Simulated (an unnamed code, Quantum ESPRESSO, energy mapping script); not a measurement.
# Quantum ESPRESSO and the unnamed code on the magnetic orders of MnPd

The same magnetic orders of MnPd were run in two programs at one level. How far do energies, moments and couplings agree?

Main program and level: Quantum ESPRESSO 7.5; PBE; plane waves, collinear spin, no spin–orbit coupling.

In doubt: warnings of the run leave room for a lower electronic state (unnamed code), so energies may not be the lowest and differences between runs may mislead.

## Step 1: The structure

The structure is tetragonal, space group P4/mmm (No. 123). The conventional cell has a = 2.877 Å, b = 2.877 Å, c = 3.585 Å, α = 90.00°, β = 90.00°, γ = 90.00°. Nearest to Mn lie 8 Pd at 2.71 Å and 4 Mn at 2.88 Å. Pd has 8 Mn at 2.71 Å and 4 Pd at 2.88 Å nearest. Farther neighbours are not listed.

## Step 2: The lowest order in Quantum ESPRESSO

The potential files are SSSP's for PBE; pw.x takes the functional from them.

The input, pw.in:

```
&control
  calculation = 'scf'
  prefix = 'pw'
  outdir = './tmp/'
  pseudo_dir = './pseudo/'
  verbosity = 'low'
/
&system
  ibrav = 0
  nat = 4
  ntyp = 3
  ecutwfc = 55
  ecutrho = 440
  nbnd = 51
  occupations = 'smearing'
  smearing = 'fd'
  degauss = 0.00734986
  nspin = 2
  starting_magnetization(1) = 0.2333
  starting_magnetization(2) = -0.2333
/
&electrons
  conv_thr = 1.0e-08
  electron_maxstep = 120
  mixing_beta = 0.3
  mixing_mode = 'plain'
/
ATOMIC_SPECIES
  Mn1 54.9380 Mn.upf
  Mn2 54.9380 Mn.upf
  Pd 106.4200 Pd.upf
CELL_PARAMETERS angstrom
  0.00000000 0.00000000 -3.58500000
  2.87700000 2.87700000 0.00000000
  2.87700000 -2.87700000 0.00000000
ATOMIC_POSITIONS crystal
  Mn1 0.00000000 0.00000000 0.00000000
  Mn2 0.00000000 0.50000000 0.50000000
  Pd 0.50000000 0.50000000 0.00000000
  Pd 0.50000000 0.00000000 0.50000000
K_POINTS automatic
  10 9 9 0 0 0
```

The run is started by

```sh
> OMP_NUM_THREADS=1 mpirun -n 8 pw.x -nk 8 -in pw.in > pw.out
```

Numbers of over 12 decimals in the logs are rounded to 6 here.

Log:

```text
Program PWSCF v.7.5 starts
[...]
unit-cell volume          =     400.4935 (a.u.)^3
     number of atoms/cell      =            4
[...]
number of electrons       =        66.00
     number of Kohn-Sham states=           51
     kinetic-energy cutoff     =      55.0000  Ry
     charge density cutoff     =     440.0000  Ry
     scf convergence threshold =      1.0E-08
[...]
hartree contribution      =     214.89550827 Ry
     xc contribution           =    -102.96667787 Ry
     ewald contribution        =    -680.28703606 Ry
     total magnetization       =    -0.00 Bohr mag/cell
     absolute magnetization    =     8.24 Bohr mag/cell
     convergence has been achieved in  13 iterations
=------------------------------------------------------------------------------=
   JOB DONE.
=------------------------------------------------------------------------------=
[key lines of the parts left out:]
!    total energy              =    -928.92361155 Ry
the Fermi energy is    17.9589 ev
```

## Step 3: The same order in the unnamed code

The unnamed code runs on its own PAW potentials.

The input, input.yaml:

```yaml
crystal:
  lattice:
    - [0.0, 0.0, -3.585]
    - [2.877, 2.877, 0.0]
    - [2.877, -2.877, 0.0]
  atoms:
    - { symbol: Mn, position: [0.0, 0.0, 0.0], spin: 3.5 }
    - { symbol: Mn, position: [0.0, 0.5, 0.5], spin: -3.5 }
    - { symbol: Pd, position: [0.5, 0.5, 0.0] }
    - { symbol: Pd, position: [0.5, 0.0, 0.5] }
magnetization:
  spin_polarized: true
kpoints:
  mp_grid: { grid: [10, 9, 9] }
hamiltonian:
  xc: pbe
scf:
  occupations: { method: fermi_dirac, width: 0.1 }
output:
  eigenvalues: true
```

The run is started by

```sh
> dft run input.yaml --threads 8 --pin off --max-ram 14336MiB --backend cpu --events-out ev --progress --plain --runs-dir out
```

Log:

```text
Engine: dft, aarch64-unknown-linux-gnu
Pseudopotentials: kind: paw
Pseudopotential: Mn, paw, valence charge 15, recommended cutoff 420 eV (normal), Mn.paw
Pseudopotential: Pd, paw, valence charge 18, recommended cutoff 420 eV (normal), Pd.paw
Functional definition: PBE
  parameter kappa = 0.804
  parameter beta = 0.066725
  exchange = pbe_x(kappa = kappa, mu = beta*pi^2/3)
[...]
k-point 0 ↑: bands = [... 29 lower, 16.7765, 16.8963, 16.8963, 18.8436, 18.8436, 18.8727, 19.1100, 19.2003, ... 7 higher]
  k-point 1 ↑: bands = [... 29 lower, 16.4561, 16.6859, 16.8968, 18.1417, 18.6180, 18.9840, 19.1587, 19.4065, ... 7 higher]
  k-point 2 ↑: bands = [... 29 lower, 16.1802, 16.1913, 16.8981, 16.9643, 18.4457, 18.8848, 18.9867, 19.0389, ... 7 higher]
  k-point 89 ↓: bands = [... 29 lower, 16.4409, 16.5443, 17.0754, 17.0969, 17.5110, 17.9339, 18.6498, 18.8570, ... 7 higher]
[key lines of the parts left out:]
SCF converged after 11 iterations
Magnetization: 0.0000 μB (33.0000 up, 33.0000 down)
Free energy (F): -21744.554915 eV
Fermi energy:    17.851873 eV
```

Run time: 2.8 s. Hardware: 8 threads; peak memory 0.67 GiB.

## Step 4: Side by side

Energies from the parallel order of the same cell, in meV a magnetic atom:

| order | QE | unnamed code | difference | largest moment, QE (μB) | largest moment, the unnamed code (μB) |
| --- | --- | --- | --- | --- | --- |
| compensated +− in cell A | -172.51 | -177.95 | -5.44 | 3.84 | 3.82 |
| compensated +− in cell B | 24.13 | 20.11 | -4.02 | 3.90 | 3.88 |
| compensated +− in cell C | -123.27 | -128.67 | -5.40 | 3.85 | 3.84 |
| compensated +− in cell D | -271.87 | -276.92 | -5.05 | 3.85 | 3.83 |

Couplings fitted to these energies (E = −Σ J e·e over ordered pairs):

| pair | distance (Å) | J, QE (meV) | J, the unnamed code (meV) |
| --- | --- | --- | --- |
| Mn–Mn | 2.88 | -30.8 | -31.3 |
| Mn–Mn | 3.58 | 12.3 | 11.6 |
| Mn–Mn | 4.07 | 0.0162 | -0.419 |

These orders cannot tell some unfitted shells from fitted ones: the value at 2.88 Å holds J(2.88) + 2 J(6.43), the value at 3.58 Å holds J(3.58) + 4 J(5.42) + 4 J(6.78) and the value at 4.07 Å holds J(4.07) + 2 J(5.42); other unfitted shells add to the values wholly or in part.

Adding the shell at 4.60 Å gives -29, 15, 1.6 and -2.4 meV and a mean-field temperature of 1339 K, an exact solve that tests nothing.

## Step 5: Results

* largest difference in energy: 5.44 meV
* scale of the energies: 272 meV
* CPU time of the finished orders, the unnamed code: 4.1 min

In words: The programs differ by 5.44 meV at most, 2.0 % of the largest energy, and rank the opposed orders alike. The lowest order is compensated +− in cell D in both. Program and potentials change together here, so the difference cannot be laid on either alone. Moments are counted in each program's own spheres or projectors. The fits miss the energies by up to 25 and 26 meV, so couplings that add less than that to an energy are not resolved.

[Logs and program files are shortened in this print: banners, set-up blocks, solver, clock and traceback lines can be left out without a mark of their own.]

[Logs are printed without paths, hosts, clocks, repeated set-up lines and the standing remarks that a program may print on its own settings, such as how far it seeks lower states.]

[Hosts, paths, dates, database ids (printed as entryN), source tags and the programs' standing remarks are cut or masked in the printed files.]

[Where a cell is said to come from a database of computed structures, the database is the Materials Project.]
